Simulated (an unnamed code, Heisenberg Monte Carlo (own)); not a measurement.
# Cr2AgS4: a mean-field model with two kinds of site, by hand

Given the couplings of Cr2AgS4, at what temperature do the two kinds of site order in mean field, and which carries the larger order?

Program: the unnamed code. Level of theory: LDA with U = 4.55 eV on Cr d; plane-wave spin-polarised DFT, collinear, default PAW files, exchange couplings from one run's states. Results are calculated unless marked as measured.

In doubt: couplings from runs with rigid moments are approximate, which bears on exchange couplings and what follows from them.

### 1. The structure

Symmetry: P2/m, No. 10, monoclinic system. The conventional cell has a = 5.948 Å, b = 3.470 Å, c = 6.383 Å, α = 90.00°, β = 91.85°, γ = 90.00°. Nearest to Cr lie 6 S at 2.38 to 2.39 Å. Cr has 6 S at 2.40 Å nearest. Nearest to Ag lie 6 S at 2.67 to 2.77 Å. Nearest to S lie 3 Cr at 2.38 to 2.40 Å and 1 Ag at 2.67 Å. Nearest to S lie 3 Cr at 2.39 to 2.40 Å and 2 Ag at 2.77 Å. Farther neighbours and most contacts between anions are not listed.

### 2. Given

input.yaml reads:

```yaml
crystal:
  lattice:
    - [5.94809, 0.0, 0.0]
    - [0.0, 3.469941, 0.0]
    - [-0.205691, 0.0, 6.37946]
  atoms:
    - { symbol: Cr, position: [0.5, 0.5, 0.0], spin: 2.9 }
    - { symbol: Cr, position: [0.0, 0.0, 0.0], spin: 3.0 }
    - { symbol: Ag, position: [0.0, 0.0, 0.5] }
    - { symbol: S, position: [0.330076, 0.0, 0.794046] }
    - { symbol: S, position: [0.82562, 0.5, 0.790981] }
    - { symbol: S, position: [0.17438, 0.5, 0.209019] }
    - { symbol: S, position: [0.669924, 0.0, 0.205954] }
magnetization:
  spin_polarized: true
kpoints:
  mp_grid: { grid: [4, 8, 4] }
  band_path:
    path:
      - [0.0, 0.0, 0.0]
      - [0.0, 0.5, 0.0]
      - [0.0, 0.5, 0.5]
      - [0.0, 0.0, 0.5]
      - [0.0, 0.0, 0.0]
      - [-0.5, 0.0, 0.5]
      - [-0.5, 0.5, 0.5]
    npoints: 11
hamiltonian:
  xc: lda
  hubbard:
    sites:
      - { species: Cr, l: d, u_eff: 4.55, starting_ns: occupation_matrices }
    projectors: ortho-atomic
scf:
  occupations: { method: fermi_dirac, width: 0.05 }
  lower_state_search: "off"
output:
  write_bands: true
  eigenstates:
    nscf_kmesh: { grid: [6, 8, 6] }
    top_band: c72
    exchange_couplings: { magnetic: [{ species: Cr }] }
checkpoint:
  read: ground.run
```

Run with:

```bash
$ dft run input.yaml --threads 4 --pin off --max-ram 8192MiB --backend cpu --events-out ev --progress --plain --runs-dir out
```

Numbers of over 12 decimals in the logs are rounded to 6 here.

What it wrote:

```text
[...]
k-point 0 ↑: bands = [... 32 lower, 6.1392, 6.4006, 6.5950, 7.1537, 7.5232, 8.2270, 8.2780, 10.1600, ... 7 higher]
  k-point 1 ↑: bands = [... 32 lower, 6.2084, 6.4229, 6.7360, 7.0898, 7.3016, 8.3426, 8.4473, 10.3658, ... 7 higher]
  k-point 2 ↑: bands = [... 32 lower, 6.1000, 6.3197, 6.8173, 6.9525, 7.4628, 8.4800, 8.6631, 10.2915, ... 7 higher]
  k-point 49 ↓: bands = [... 32 lower, 7.6448, 10.6056, 10.7243, 11.4398, 12.1397, 12.1611, 12.4561, 12.5094, ... 7 higher]
Occupation matrices written to <dir>
[key lines of the parts left out:]
SCF converged after 13 iterations
Magnetization: 5.4577 μB (38.2288 up, 32.7712 down)
Free energy (F): -17579.345331 eV
Fermi energy:    8.004817 eV
```

It took 15 min on 4 threads of Arm Neoverse V1, shared host; peak memory 3 GiB.

This run about the ferromagnetic state, at constrained moments, gave the couplings below, with E = −Σ J_ij e_i·e_j over ordered pairs of unit vectors. The magnetic atoms fall into two kinds: Cr(A) (Cr1) and Cr(B) (Cr2). For one atom of each kind the table lists the shells whose term z × |J| reaches 1 % of the larger total from either end (a cut chosen so that the result stays within 4 % of the full sum); s is +1 for parallel and −1 for opposed moments in this state.

| from | to | distance (Å) | z | s | J (meV) | z s J (meV) |
| --- | --- | --- | --- | --- | --- | --- |
| Cr(A) | Cr(A) | 3.47 | 2 | +1 | 6.57 | 13.1 |
| Cr(A) | Cr(A) | 5.95 | 2 | +1 | 1.2 | 2.4 |
| Cr(A) | Cr(A) | 6.89 | 4 | +1 | -0.914 | -3.66 |
| Cr(A) | Cr(A) | 6.94 | 2 | +1 | -0.61 | -1.22 |
| Cr(A) | Cr(A) | 7.27 | 4 | +1 | 0.252 | 1.01 |
| Cr(A) | Cr(A) | 9.26 | 4 | +1 | -0.16 | -0.64 |
| Cr(A) | Cr(A) | 10.41 | 2 | +1 | 0.276 | 0.552 |
| Cr(A) | Cr(B) | 3.44 | 4 | +1 | 6.37 | 25.5 |
| Cr(A) | Cr(B) | 5.99 | 4 | +1 | 1.01 | 4.04 |
| Cr(A) | Cr(B) | 7.17 | 4 | +1 | 0.183 | 0.732 |
| Cr(A) | Cr(B) | 7.34 | 4 | +1 | 0.269 | 1.08 |
| Cr(A) | Cr(B) | 10.33 | 4 | +1 | 0.225 | 0.9 |
| Cr(B) | Cr(A) | 3.44 | 4 | +1 | 6.37 | 25.5 |
| Cr(B) | Cr(A) | 5.99 | 4 | +1 | 1.01 | 4.04 |
| Cr(B) | Cr(A) | 7.17 | 4 | +1 | 0.183 | 0.732 |
| Cr(B) | Cr(A) | 7.34 | 4 | +1 | 0.269 | 1.08 |
| Cr(B) | Cr(A) | 10.33 | 4 | +1 | 0.225 | 0.9 |
| Cr(B) | Cr(B) | 3.47 | 2 | +1 | 7.02 | 14.0 |
| Cr(B) | Cr(B) | 5.95 | 2 | +1 | 1.04 | 2.08 |
| Cr(B) | Cr(B) | 6.38 | 2 | +1 | 0.383 | 0.766 |
| Cr(B) | Cr(B) | 6.89 | 4 | +1 | -0.628 | -2.51 |
| Cr(B) | Cr(B) | 6.94 | 2 | +1 | -0.749 | -1.50 |
| Cr(B) | Cr(B) | 7.27 | 4 | +1 | 0.185 | 0.74 |

### 3. The molecular fields

Let m_A and m_B be the thermal means along each atom's own direction. Each pair counts twice, so an atom of kind a feels h_a = 2 Σ_b M_ab m_b, with M_ab the sum of z s J from a to the atoms of kind b. For classical unit spins m_a ≈ h_a/(3 k_BT) near the transition, so order sets in where k_BT = (2/3) λ, with λ the largest eigenvalue of M.

| M (meV) | to Cr(A) | to Cr(B) |
| --- | --- | --- |
| from Cr(A) | 11.58 | 32.23 |
| from Cr(B) | 32.23 | 13.62 |

λ = (M_AA + M_BB)/2 + √[((M_AA − M_BB)/2)² + M_AB M_BA] = 12.60 + √[(-1.016)² + 1039] = 44.8 meV, so T = 2 × 44.84 / (3 × 0.08617) = 347 K. The program, with all shells, gives 353 K.

### 4. Summary of results

- largest eigenvalue of M: 44.8 meV
- mean-field temperature by hand: 347 K
- mean-field temperature of the program: 353 K

In words: The 2 × 2 matrix gives a mean-field temperature of 347 K, 1.6 % from the program's value. The eigenvector has m_B/m_A = 1.0: just below the transition both kinds order alike. With fluctuations the other estimates are 222 K by Tyablikov, 236 K by Monte Carlo (own code), smoothed heat-capacity peak and 254 K by its susceptibility peak.

What this leaves open: On simple test lattices, Monte Carlo cells of this size put the heat-capacity peak about 5 % under the transition. In sibling runs with other settings (the kind of rotation and the functional; 5 of 5 at rigid moments) this order has 197 K in mean field; it is not, or not firmly, in 4 (rigid moments, PBE with U = 4.55 eV on Cr d, PBEsol with U = 4.55 eV on Cr d and RPBE with U = 4.55 eV on Cr d). This exercise is set only for crystals whose listed pairs give the program's mean-field value within 4 %, so that agreement is no test of the method. Temperatures are for classical spins of fixed length. The cell is a computed entry of a database, at its computed volume; whether it is the phase that this substance takes at low temperature was not checked, so the results belong to this structure alone. The program's own search for lower states was off in the run that this rests on. This state has no gap, for one spin at least. Whether the real crystal is a metal was not checked: correlation or a distortion that this level or cell lacks can open a gap in such compounds, and a U can create order in a metal.

[Logs and program files are shortened in this print: banners, set-up blocks, solver, clock and traceback lines can be left out without a mark of their own.]

[Logs are printed without paths, hosts, clocks, repeated set-up lines and the standing remarks that a program may print on its own settings, such as how far it seeks lower states.]

[Hosts, paths, dates, database ids (printed as entryN), source tags and the programs' standing remarks are cut or masked in the printed files.]

[Where a cell is said to come from a database of computed structures, the database is the Materials Project.]
